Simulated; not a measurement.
**H_i (6-fold void) (+1) in a 96-atom cell of LaNbO4 (I4_1/a)**

One charge state (+1) of a hydrogen interstitial in LaNbO4 (I4_1/a), run in a cell of 96 host atoms with 1 H put in.

Main program and level: unnamed code; plane-wave PAW DFT, LDA; relaxation and single points of a defect supercell at fixed charge in a uniform background.

### Step 1. The starting structure

The cell holds 97 atoms: 16 La, 16 Nb, 64 O and 1 H. Its edges and angles: a = 10.654 Å, b = 10.654 Å, c = 11.315 Å, α = 90.0°, β = 90.0°, γ = 90.0°. It derives from LaNbO4 (space group I4_1/a). Nearest the centre at fractional (0.750, 0.750, 0.785): H97 at 0.00 Å, O82 at 2.12 Å, O87 at 2.12 Å, O84 at 2.16 Å, O85 at 2.16 Å, O96 at 2.26 Å, O89 at 2.26 Å, Nb78 at 2.44 Å. The cell carries charge +1.

The host's dielectric constants go in as inputs: (4.92, 4.92, 4.71) for the electrons alone, (22.11, 22.11, 14.73) with the ions, computed on the host (DFPT, PBEsol, on the LDA cell), and a cell off the functional's own equilibrium shifts the ionic part.

The cell's shortest repeat is 10.7 Å.

### Step 2. Geometry, LDA

Each atom starts 0.03 Å or so off its site in a random direction: a symmetric start keeps its symmetry, and would miss off-centre moves and Jahn–Teller distortions. Forces are taken at the zone centre alone. The cell holds 1 electron fewer than the neutral one, with a uniform background that keeps it neutral on the whole.

File qp1.relax_smeared/input.yaml:

```yaml
crystal:
  lattice:
    - [5.3268258, 0.0, 0.0]
    - [0.0, 5.3268258, 0.0]
    - [0.0, 0.0, 11.31488609]
  atoms:
    - { symbol: La, position: [0.0, 0.0, 0.0] }
    - { symbol: La, position: [0.5, 0.5, 0.5] }
    - { symbol: La, position: [0.0, 0.5, 0.25] }
    - { symbol: La, position: [0.5, 0.0, 0.75] }
    - { symbol: Nb, position: [0.0, 0.0, 0.5] }
    - { symbol: Nb, position: [0.5, 0.5, 0.0] }
    - { symbol: Nb, position: [0.0, 0.5, 0.75] }
    - { symbol: Nb, position: [0.5, 0.0, 0.25] }
    - { symbol: O, position: [0.16910571, 0.24033365, 0.41124144] }
    - { symbol: O, position: [0.66910571, 0.74033365, 0.91124144] }
    - { symbol: O, position: [0.25966635, 0.16910571, 0.16124144] }
    - { symbol: O, position: [0.75966635, 0.66910571, 0.66124144] }
    - { symbol: O, position: [0.24033365, 0.33089429, 0.66124144] }
    - { symbol: O, position: [0.74033365, 0.83089429, 0.16124144] }
    - { symbol: O, position: [0.33089429, 0.25966635, 0.91124144] }
    - { symbol: O, position: [0.83089429, 0.75966635, 0.41124144] }
    - { symbol: O, position: [0.16910571, 0.74033365, 0.83875856] }
    - { symbol: O, position: [0.66910571, 0.24033365, 0.33875856] }
    - { symbol: O, position: [0.25966635, 0.66910571, 0.08875856] }
    - { symbol: O, position: [0.75966635, 0.16910571, 0.58875856] }
    - { symbol: O, position: [0.24033365, 0.83089429, 0.58875856] }
    - { symbol: O, position: [0.74033365, 0.33089429, 0.08875856] }
    - { symbol: O, position: [0.33089429, 0.75966635, 0.33875856] }
    - { symbol: O, position: [0.83089429, 0.25966635, 0.83875856] }
  supercell: [2, 2, 1]
  defects: [{ interstitial: { symbol: H, position: [0.75, 0.75, 0.784744] } }]
total_charge: 1
basis:
  ecutwfc: 420
  xc_grid: 2
hamiltonian:
  xc: lda
kpoints:
  mp_grid: { grid: [1, 1, 1] }
scf:
  occupations: { method: fermi_dirac, width: 0.01 }
  max_iter: 60
output:
  forces: true
  charged_corrections:
    epsilon: [4.92, 4.92, 4.71]
    static_epsilon: [22.11, 22.11, 14.73]
relax:
  f_tol: 0.01
  max_steps: 80
  random_displacement: { amplitude: 0.03, seed: 7 }
checkpoint:
  write: "../qp1.relax_smeared.run"
  compress: false
  write_wavefunctions: true
  write_every: 100000
```

On the command line:

```console
> dft run input.yaml --threads 4 --pin off --max-ram 7536MiB --backend cpu --events-out ev --progress --plain --runs-dir out
```

Numbers of over 12 decimals in the logs are rounded to 6 here.

Log:

```text
[... repeated set-up lines and file paths are left out, and long positions are rounded to six places ...]
Engine: dft, x86_64-unknown-linux-gnu
Pseudopotentials: kind: paw
Pseudopotential: La, paw, valence charge 11, recommended cutoff 420 eV (normal), La.paw
Pseudopotential: Nb, paw, valence charge 13, recommended cutoff 420 eV (normal), Nb.paw
Pseudopotential: O, paw, valence charge 6, recommended cutoff 420 eV (normal), O.paw
Pseudopotential: H, paw, valence charge 1, recommended cutoff 420 eV (normal), H.paw
Functional definition: SPW92
  exchange = slater_x
  correlation = pw_c
Crystal: 97 atoms, lattice volume = 1284.243 Å³
Basis set: ecut = 420 eV, 25065 PW (Γ), exchange–correlation on 144×144×160 points (8 copies of the dense FFT grid, shifted against one another)
Bands: 481, of which v1, the nominal top of the filled ones, is band 384 counted from 1 (383 counted from 0)
Symmetry: 1 space group operations
k-points: 1
Non-local potential: La, projectors of the file, l = 0: 3, l = 1: 2, l = 2: 2, l = 3: 3
Non-local potential: Nb, projectors of the file, l = 0: 3, l = 1: 2, l = 2: 2, l = 3: 1
Non-local potential: O, projectors of the file, l = 0: 2, l = 1: 2, l = 2: 1
Non-local potential: H, projectors of the file, l = 0: 2, l = 1: 1
PAW form: soft (Blöchl's): semilocal exchange-correlation on the pseudo side does not see the compensation charge
PAW frozen core: La, regenerated for the run's functional, and the local potential with it (the file was generated under x = pbe(κ = 0.804, μ = 0.219515), c = pbe(β = 0.066725))
PAW frozen core: Nb, regenerated for the run's functional, and the local potential with it (the file was generated under x = pbe(κ = 0.804, μ = 0.219515), c = pbe(β = 0.066725))
PAW frozen core: O, regenerated for the run's functional, and the local potential with it (the file was generated under x = pbe(κ = 0.804, μ = 0.219515), c = pbe(β = 0.066725))
PAW one-centre angular grid: La, 590 points (default); XC on 64 Gauss nodes
PAW one-centre angular grid: Nb, 590 points (default); XC on 64 Gauss nodes
PAW one-centre angular grid: O, 110 points (default); XC on 64 Gauss nodes
PAW one-centre angular grid: H, 110 points (default); XC on 64 Gauss nodes
Initial density: superposition of atomic densities (neutral atoms scaled as one to the charged cell's electrons: chi_scale 0, normalization atom), corrected by the library's trained network
Initial wavefunctions: pseudopotential atomic-orbital guess
Functional: x = slater, c = lda
SCF iter   1: F=—  HF=-204006.921440 eV  |F-HF|=—  |Δ(HF+E_count)|=         —  Δρ=1.88e-2  dr2=6.01e0  ethr=1.77e-3  ⟨swp⟩=6.0  Hψ=1884  notcnv=0  defer=75
preconditioner: auto → Resta (q_TF=auto, 2.504 Å⁻¹)  ε∞=5.8  [insulator: Δε(μ)=2.502 eV  Ē_g=11.611 eV  σ=0.010 eV  W_gap=1.00  n_scr=356 (ndim 8)  ℏωp=25.5 eV  f_vac=0.024  D(μ)=0.00/eV (n_scr^D=0)  ε∞_Penn≈5.8]
SCF iter   2: F=—  HF=-204005.659212 eV  |F-HF|=—  |Δ(HF+E_count)|=    1.26e0  Δρ=7.81e-3  dr2=9.68e-1  ethr=7.83e-4  ⟨swp⟩=3.0  Hψ=755  notcnv=0  defer=90
SCF iter   3: F=—  HF=-204005.464786 eV  |F-HF|=—  |Δ(HF+E_count)|=   1.94e-1  Δρ=3.26e-3  dr2=2.22e-1  ethr=1.26e-4  ⟨swp⟩=3.0  Hψ=597  notcnv=0  defer=90
SCF iter   4: F=—  HF=-204005.406700 eV  |F-HF|=—  |Δ(HF+E_count)|=   5.81e-2  Δρ=1.02e-3  dr2=1.25e-2  ethr=2.89e-5  ⟨swp⟩=4.0  Hψ=761  notcnv=0  defer=90
SCF iter   5: F=—  HF=-204005.405003 eV  |F-HF|=—  |Δ(HF+E_count)|=   1.70e-3  Δρ=7.44e-4  dr2=7.26e-3  ethr=1.62e-6  ⟨swp⟩=3.0  Hψ=706  notcnv=0  defer=90
SCF iter   6: F=—  HF=-204005.403621 eV  |F-HF|=—  |Δ(HF+E_count)|=   1.38e-3  Δρ=1.84e-4  dr2=5.87e-4  ethr=9.45e-7  ⟨swp⟩=2.0  Hψ=697  notcnv=0  defer=90
SCF iter   7: F=—  HF=-204005.404430 eV  |F-HF|=—  |Δ(HF+E_count)|=   8.09e-4  Δρ=9.79e-5  dr2=1.55e-4  ethr=7.64e-8  ⟨swp⟩=2.0  Hψ=786  notcnv=0  defer=90
SCF iter   8: F=—  HF=-204005.404411 eV  |F-HF|=—  |Δ(HF+E_count)|=   1.90e-5  Δρ=5.13e-5  dr2=3.92e-5  ethr=2.01e-8  ⟨swp⟩=2.0  Hψ=695  notcnv=0  defer=90
SCF iter   9: F=-204005.404404 eV  HF=-204005.404404 eV  |F-HF|=1.87e-7  |Δ(HF+E_count)|=   7.04e-6  Δρ=1.12e-5  dr2=1.67e-6  ethr=3.26e-10  ⟨swp⟩=4.0  Hψ=1961  notcnv=0
SCF 1 converged in 9 iterations: F = -204005.404404 eV  dr2 = 1.67e-6
  greatest PAW one-centre occupation: 0.998 electrons in one spin orbital (limit 2), on the Nb atom at site 30 (counted from 0), in its partial waves of l = 0
relax step   1: F+E_penalty+E_count = -204005.40440363 eV  Δ(F+E_penalty+E_count) = +0.000e0 eV  max|allowed force component| = 2.903e0 eV/Å  Δτ_max = 0.0000 Å  (9 SCF iters, dr2 threshold 2.50e-6 eV, accepted)
[... the SCF cycles and remarks between the steps are left out from here to the last step ...]
relax step   2: F+E_penalty+E_count = -204006.28653385 eV  Δ(F+E_penalty+E_count) = -8.821e-1 eV  max|allowed force component| = 1.613e0 eV/Å  Δτ_max = 0.1948 Å  (7 SCF iters, dr2 threshold 1.00e-4 eV, accepted)
relax step   3: F+E_penalty+E_count = -204006.78448152 eV  Δ(F+E_penalty+E_count) = -4.979e-1 eV  max|allowed force component| = 6.036e-1 eV/Å  Δτ_max = 0.1120 Å  (6 SCF iters, dr2 threshold 1.00e-4 eV, accepted)
relax step   4: F+E_penalty+E_count = -204007.21510099 eV  Δ(F+E_penalty+E_count) = -4.306e-1 eV  max|allowed force component| = 1.253e0 eV/Å  Δτ_max = 0.1953 Å  (6 SCF iters, dr2 threshold 5.10e-5 eV, accepted)
relax step   5: F+E_penalty+E_count = -204007.82900202 eV  Δ(F+E_penalty+E_count) = -6.139e-1 eV  max|allowed force component| = 1.699e0 eV/Å  Δτ_max = 0.1913 Å  (5 SCF iters, dr2 threshold 1.00e-4 eV, accepted)
relax step   6: F+E_penalty+E_count = -204008.55527325 eV  Δ(F+E_penalty+E_count) = -7.263e-1 eV  max|allowed force component| = 1.446e0 eV/Å  Δτ_max = 0.1936 Å  (6 SCF iters, dr2 threshold 1.00e-4 eV, accepted)
relax step   7: F+E_penalty+E_count = -204008.95543364 eV  Δ(F+E_penalty+E_count) = -4.002e-1 eV  max|allowed force component| = 1.220e0 eV/Å  Δτ_max = 0.1943 Å  (6 SCF iters, dr2 threshold 1.00e-4 eV, accepted)
relax step   8: F+E_penalty+E_count = -204009.14863145 eV  Δ(F+E_penalty+E_count) = -1.932e-1 eV  max|allowed force component| = 3.363e-1 eV/Å  Δτ_max = 0.1487 Å  (5 SCF iters, dr2 threshold 1.00e-4 eV, accepted)
relax step   9: F+E_penalty+E_count = -204009.19427366 eV  Δ(F+E_penalty+E_count) = -4.564e-2 eV  max|allowed force component| = 5.854e-1 eV/Å  Δτ_max = 0.1555 Å  (7 SCF iters, dr2 threshold 8.60e-6 eV, accepted)
relax step  10: F+E_penalty+E_count = -204009.23860711 eV  Δ(F+E_penalty+E_count) = -4.433e-2 eV  max|allowed force component| = 2.767e-1 eV/Å  Δτ_max = 0.0583 Å  (5 SCF iters, dr2 threshold 2.61e-5 eV, accepted)
[...]
relax step  21: F+E_penalty+E_count = -204009.40163216 eV  Δ(F+E_penalty+E_count) = -9.474e-3 eV  max|allowed force component| = 1.067e-1 eV/Å  Δτ_max = 0.0972 Å  (7 SCF iters, dr2 threshold 1.43e-6 eV, accepted)
relax step  22: F+E_penalty+E_count = -204009.40567215 eV  Δ(F+E_penalty+E_count) = -4.040e-3 eV  max|allowed force component| = 1.020e-1 eV/Å  Δτ_max = 0.0524 Å  (6 SCF iters, dr2 threshold 1.36e-6 eV, accepted)
relax step  23: F+E_penalty+E_count = -204009.40781781 eV  Δ(F+E_penalty+E_count) = -2.146e-3 eV  max|allowed force component| = 4.102e-2 eV/Å  Δτ_max = 0.0197 Å  (5 SCF iters, dr2 threshold 9.52e-6 eV, accepted)
relax step  24: F+E_penalty+E_count = -204009.40961260 eV  Δ(F+E_penalty+E_count) = -1.795e-3 eV  max|allowed force component| = 2.962e-2 eV/Å  Δτ_max = 0.0136 Å  (7 SCF iters, dr2 threshold 2.72e-7 eV, accepted)
relax step  25: F+E_penalty+E_count = -204009.41084267 eV  Δ(F+E_penalty+E_count) = -1.230e-3 eV  max|allowed force component| = 2.370e-2 eV/Å  Δτ_max = 0.0129 Å  (7 SCF iters, dr2 threshold 1.42e-7 eV, accepted)
relax step  26: F+E_penalty+E_count = -204009.41188482 eV  Δ(F+E_penalty+E_count) = -1.042e-3 eV  max|allowed force component| = 2.237e-2 eV/Å  Δτ_max = 0.0129 Å  (7 SCF iters, dr2 threshold 2.93e-7 eV, accepted)
relax step  27: F+E_penalty+E_count = -204009.41282335 eV  Δ(F+E_penalty+E_count) = -9.385e-4 eV  max|allowed force component| = 3.120e-2 eV/Å  Δτ_max = 0.0147 Å  (7 SCF iters, dr2 threshold 3.20e-7 eV, accepted)
relax step  28: F+E_penalty+E_count = -204009.41287527 eV  Δ(F+E_penalty+E_count) = -5.192e-5 eV  max|allowed force component| = 1.112e-1 eV/Å  Δτ_max = 0.0252 Å  (7 SCF iters, dr2 threshold 8.67e-7 eV, accepted)
relax step  29: F+E_penalty+E_count = -204009.41429236 eV  Δ(F+E_penalty+E_count) = -1.417e-3 eV  max|allowed force component| = 3.738e-2 eV/Å  Δτ_max = 0.0135 Å  (4 SCF iters, dr2 threshold 1.24e-5 eV, accepted)
relax step  30: F+E_penalty+E_count = -204009.41372311 eV  Δ(F+E_penalty+E_count) = +5.692e-4 eV  max|allowed force component| = 3.867e-2 eV/Å  Δτ_max = 0.0248 Å  (7 SCF iters, dr2 threshold 1.58e-7 eV, rejected (line search))
relax step  31: F+E_penalty+E_count = -204009.41467492 eV  Δ(F+E_penalty+E_count) = -3.826e-4 eV  max|allowed force component| = 1.567e-2 eV/Å  Δτ_max = 0.0098 Å  (7 SCF iters, accepted)
relax step  32: F+E_penalty+E_count = -204009.41470267 eV  Δ(F+E_penalty+E_count) = -2.775e-5 eV  max|allowed force component| = 4.430e-2 eV/Å  Δτ_max = 0.0107 Å  (7 SCF iters, accepted)
relax step  33: F+E_penalty+E_count = -204009.41487150 eV  Δ(F+E_penalty+E_count) = -1.688e-4 eV  max|allowed force component| = 1.568e-2 eV/Å  Δτ_max = 0.0065 Å  (5 SCF iters, dr2 threshold 3.45e-7 eV, accepted)
SCF iter   1: F=—  HF=-204009.414037 eV  |F-HF|=—  |Δ(HF+E_count)|=         —  Δρ=6.50e-5  dr2=3.45e-5  ethr=3.42e-8  ⟨swp⟩=4.0  Hψ=1148  notcnv=0  defer=91
SCF iter   2: F=—  HF=-204009.414910 eV  |F-HF|=—  |Δ(HF+E_count)|=   8.73e-4  Δρ=3.25e-5  dr2=7.69e-6  ethr=4.49e-9  ⟨swp⟩=2.0  Hψ=858  notcnv=0  defer=91
SCF iter   3: F=—  HF=-204009.414908 eV  |F-HF|=—  |Δ(HF+E_count)|=   1.43e-6  Δρ=1.58e-5  dr2=2.54e-6  ethr=1.00e-9  ⟨swp⟩=2.0  Hψ=694  notcnv=0  defer=91
SCF iter   4: F=—  HF=-204009.414908 eV  |F-HF|=—  |Δ(HF+E_count)|=   5.17e-7  Δρ=2.82e-6  dr2=1.14e-7  ethr=3.31e-10  ⟨swp⟩=2.0  Hψ=694  notcnv=0  defer=91
SCF iter   5: F=-204009.414908 eV  HF=-204009.414908 eV  |F-HF|=2.23e-8  |Δ(HF+E_count)|=   1.22e-8  Δρ=1.61e-6  dr2=3.15e-8  ethr=1.30e-11  ⟨swp⟩=4.0  Hψ=1619  notcnv=0
SCF 34 converged in 5 iterations: F = -204009.414908 eV  dr2 = 3.15e-8
relax step  34: F+E_penalty+E_count = -204009.41490783 eV  Δ(F+E_penalty+E_count) = -3.632e-5 eV  max|allowed force component| = 4.737e-3 eV/Å  Δτ_max = 0.0016 Å  (5 SCF iters, accepted)
NSCF: frozen V_eff on 1 k-points
the band table was solved once a step of the walk had ended and its energy, with any forces and stress, was formed, with the checks that follow a solve (2036 applications of the Hamiltonian). They found nothing against the state; [...]
SCF converged after 5 iterations
Free energy (F): -204009.414908 eV
Harris-Foulkes:  -204009.414908 eV  (|F-HF|=2.23e-8)
Internal energy: -204009.414908 eV  (E = F + TS)
E sigma→0 (E₀):  -204009.414908 eV
Fermi energy:    10.961695 eV
--- Per-component energies (eV) ---
  E_band       = -2654.356293
  E_kinetic    = 20602.199461
  E_local      = -42067.839642  (includes V_loc(G=0)·N_el)
  E_nonlocal   = 6725.040967
  E_hartree    = 14523.920115
  E_xc         = -9672.246247
  E_vxc        = -11762.367342  (∫ρ·V_xc dr)
  E_paw        = -140753.936981  (= ΣΔE_a)
  E_vpaw       = -5199.389070  (= ΣTr[D̂ρ^β])
  E_aug_tail   = 0.158943  (compensation charges beyond the density's cutoff)
  E_ewald      = -53384.889070
  E_core_change = 18.177546  (= ΣΔE_core)
  E_smearing   = -0.000000  (= −TS)
  E_closure    = 0.000000  (closes the sum)
  E_deformation_potential = 19.457752  (in the stress; not in F)
  Σ components = -204009.414908   (vs F -204009.414908, Δ=0.00e0)
--- Forces (eV/Å), atoms counted from 1 ---
  atom   1  La     0.00028017     0.00029219     0.00095433
  atom   2  La     0.00012401    -0.00033062     0.00124326
  [... 49 atoms left out ...]
  atom  52  La    -0.00016211     0.00294589     0.00099079
  [... 23 atoms left out ...]
  atom  76  La    -0.00083937    -0.00044417     0.00131613
  [... 1 atom left out ...]
  atom  78  Nb    -0.00064884     0.00125076     0.00188749
  [... 3 atoms left out ...]
  atom  82  O     -0.00041249    -0.00134963     0.00013203
  [... 1 atom left out ...]
  atom  84  O     -0.00458393    -0.00378545     0.00193619
  atom  85  O     -0.00018090    -0.00118777    -0.00214391
  [... 1 atom left out ...]
  atom  87  O      0.00113640     0.00077771    -0.00070857
  [... 1 atom left out ...]
  atom  89  O      0.00100739     0.00174577     0.00046756
  [... 6 atoms left out ...]
  atom  96  O      0.00104295    -0.00057708    -0.00018287
  atom  97  H      0.00454284     0.00473704    -0.00240093
  max |Σ_I F_I| component: 4.16e-5 eV/Å
--- Charged-cell corrections in eV (Makov–Payne, q = +1.000 e, ε = [22.110, 22.110, 14.730]) ---
  F (periodic)     = -204009.414908  (uncorrected; the corrections below are reported, never added to it)
  E_corr1          = +0.094943  (monopole, q²α_M/2ε̄L, of the cell on which ε is isotropic)
  F Makov-Payne    = -204009.319965  (F + E_corr1; no measured alignment; for a localised charge, not one spread in a band: unchecked)
  no potential alignment in this run, which stands beside a crystal: run the host's input off dft write-host-input, and read the two finished runs by dft place-levels (neither reads a slab, a wire or a sheet, whose cell leaves a vacuum)
--- Band table (eV) ---
  k-point 0: bands = ["-45.1491", "-44.7588", "-44.7538", "-44.7428", [... 473 left out ...] "14.7628", "14.7654", "14.7725", "14.7826"]
--- Relaxed structure (34 steps of the walk, 31 accepted, 0 SCFs on fresh bases) ---
  F+E_penalty+E_count = -204009.41490783 eV   max|allowed force component| = 4.737e-3 eV/Å
  atoms:
    - { symbol: La, position: [-0.001047, -0.002214, 0.002934] }
    - { symbol: La, position: [0.249200, 0.250315, 0.500614] }
    [... 49 atoms left out ...]
    - { symbol: La, position: [0.746501, 0.005461, 0.754809] }
    [... 23 atoms left out ...]
    - { symbol: La, position: [0.753125, 0.493307, 0.750627] }
    [... 1 atom left out ...]
    - { symbol: Nb, position: [0.748868, 0.749776, 0.012363] }
    [... 3 atoms left out ...]
    - { symbol: O, position: [0.828930, 0.867442, 0.918583] }
    [... 1 atom left out ...]
    - { symbol: O, position: [0.863111, 0.809718, 0.684724] }
    - { symbol: O, position: [0.639346, 0.674550, 0.671108] }
    [... 1 atom left out ...]
    - { symbol: O, position: [0.669752, 0.634507, 0.914803] }
    [... 1 atom left out ...]
    - { symbol: O, position: [0.576230, 0.877835, 0.835603] }
    [... 6 atoms left out ...]
    - { symbol: O, position: [0.919261, 0.619694, 0.837080] }
    - { symbol: H, position: [0.792257, 0.758249, 0.716435] }
```

The job ended after 3.8 min (4 threads of Intel Xeon 6975P-C (Granite Rapids), shared host; peak memory 2.1 GiB).

Step by step (22 of 34):

```
step  energy less that of the first step (eV)  largest force component (eV/Å)
   1                                   0.0000                          2.9028
   3                                  -1.3801                          0.6036
   4                                  -1.8107                          1.2528
   6                                  -3.1509                          1.4460
   7                                  -3.5510                          1.2196
   9                                  -3.7899                          0.5854
  10                                  -3.8342                          0.2767
  12                                  -3.8732                          0.2217
  14                                  -3.8892                          0.1709
  15                                  -3.8977                          0.1506
  17                                  -3.9370                          0.4259
  18                                  -3.9783                          0.3162
  20                                  -3.9878                          0.1094
  21                                  -3.9972                          0.1067
  23                                  -4.0034                          0.0410
  25                                  -4.0064                          0.0237
  26                                  -4.0075                          0.0224
  28                                  -4.0085                          0.1112
  29                                  -4.0099                          0.0374
  31                                  -4.0103                          0.0157
  32                                  -4.0103                          0.0443
  34                                  -4.0105                          0.0047
```

Relaxation steps 11, 19, 30 were tried and not accepted.

The atoms that moved most (Å, from the sites as typed, ahead of the random displacement, the mean shift of all atoms taken out):

```
atom      dx      dy      dz  length
 H97   0.448   0.089  -0.773   0.898
 O84  -0.181  -0.263   0.266   0.416
Nb31   0.195  -0.133   0.147   0.278
 O85   0.202   0.098   0.112   0.251
 O39  -0.123   0.121  -0.169   0.241
 O45  -0.160  -0.107   0.107   0.220
 O68  -0.052  -0.171  -0.041   0.184
 O44   0.134   0.064   0.050   0.156
```

The largest force component ends at 0.0047 eV/Å, within the tolerance of 0.01 eV/Å. The energy fell by 4.01 eV, counted from the randomly displaced start.

Neighbours of H97 at the end:

```
atom  distance (Å)
 O84         1.000
 O85         1.927
 O96         2.423
Nb31         2.478
La74         2.583
 O82         2.596
 O92         2.637
La52         2.713
```

Among the atoms that came to bonding distance: O84–H97 1.00 Å (from 2.16).

(Part 1 of 2 ends here.)

[Logs are printed without paths, hosts, clocks, repeated set-up lines and the standing remarks that a program may print on its own settings, such as how far it seeks lower states.]

[Hosts, paths, dates, database ids (printed as entryN), source tags and the programs' standing remarks are cut or masked in the printed files.]

[A defect's name tells the site on which it was built; relaxed atoms can leave that site.]

[For some hosts the program warned that the k-mesh of the response run may be too coarse for force constants and the static dielectric constant; such warnings are not shown here.]
